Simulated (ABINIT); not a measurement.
Two runs on MoS2 (P6_3/mmc).

The database entry behind the starting cell differs from later determinations by our own check (about 0.3 % long), so it need not match the best structure at ambient conditions.

```xyz
6
Lattice="3.1690 0.0000 0.0000 -1.5845 2.7444 0.0000 0.0000 0.0000 12.3240" Properties=species:S:1:pos:R:3 pbc="T T T"
Mo    0.0000    1.8296    3.0810
Mo    1.5845    0.9148    9.2430
S     0.0000    1.8296    7.6779
S     1.5845    0.9148    1.5159
S     0.0000    1.8296   10.8081
S     1.5845    0.9148    4.6461
```

The cell and positions come from the Crystallography Open Database and are kept as given unless a step says otherwise.

The first (ABINIT, G0W0 on PBE, norm-conserving files, 6×6×1 mesh, 156 bands, screening to 130.6 eV, Godby-Needs plasmon pole) moved the gap on the mesh from 0.89 eV to 1.19 eV.

Question: What gap does the second give (ABINIT, evGW0 on PBE, norm-conserving files, 6×6×1 mesh, 156 bands, screening to 130.6 eV, Godby-Needs plasmon pole, carried to self-consistency)?

1.22 eV, that is +0.04 eV from the first. Updating the levels in G widens the gap a little.

The 6×6×1 mesh is coarse for this cell, which bears on the long-range parts of exchange and screening.

The many-body steps are scalar-relativistic: spin-orbit coupling is not in them.

Measured cost of this study's runs, whether or not they are used above (ABINIT, PBE, MoS2, 6 atoms, cutoff 36 Ha), all on 4 MPI ranks of Arm Neoverse V2, shared host:

| run | k-mesh | bands | screening cutoff | frequencies | runs | wall time |
| --- | --- | --- | --- | --- | --- | --- |
| SCF | 6×6×2 | – | – | – | 1 | 44 s |
| states at fixed density | 6×6×1 | 170 | – | – | 1 | 86 s |
| screening | 6×6×1 | 156 | 4.8 Ha | plasmon pole | 1 | 2 min |
| G0W0 self-energy | 6×6×1 | 156 | 4.8 Ha | plasmon pole | 1 | 33 s |
| evGW0 self-energy, one cycle | 6×6×1 | 156 | 4.8 Ha | plasmon pole | 3 | 9.1 min each |

Each time is that of one step. Some steps read the files of earlier runs, which need not all be listed here.

[Paths, hosts, dates, memory and timing lines, banners, echoed tables and standing remarks are left out of the program output.]

[Logs are printed without paths, hosts, clocks, repeated set-up lines and the standing remarks that a program may print on its own settings, such as how far it seeks lower states.]

[Runs of the session that timed out or met a known fault of the program may be left out.]

[Hosts, paths, dates, database ids (printed as entryN), source tags and the programs' standing remarks are cut or masked in the printed files.]

[G0W0 gaps are taken among the corrected bands and points alone; a level outside them can change the order at an edge.]

[Where the unnamed code stands beside ABINIT at settings called matched, ABINIT's density can come from a denser mesh and the files from another edition; pairs whose starting gaps differed by over 0.03 eV were left out, so agreement reads better than it is.]
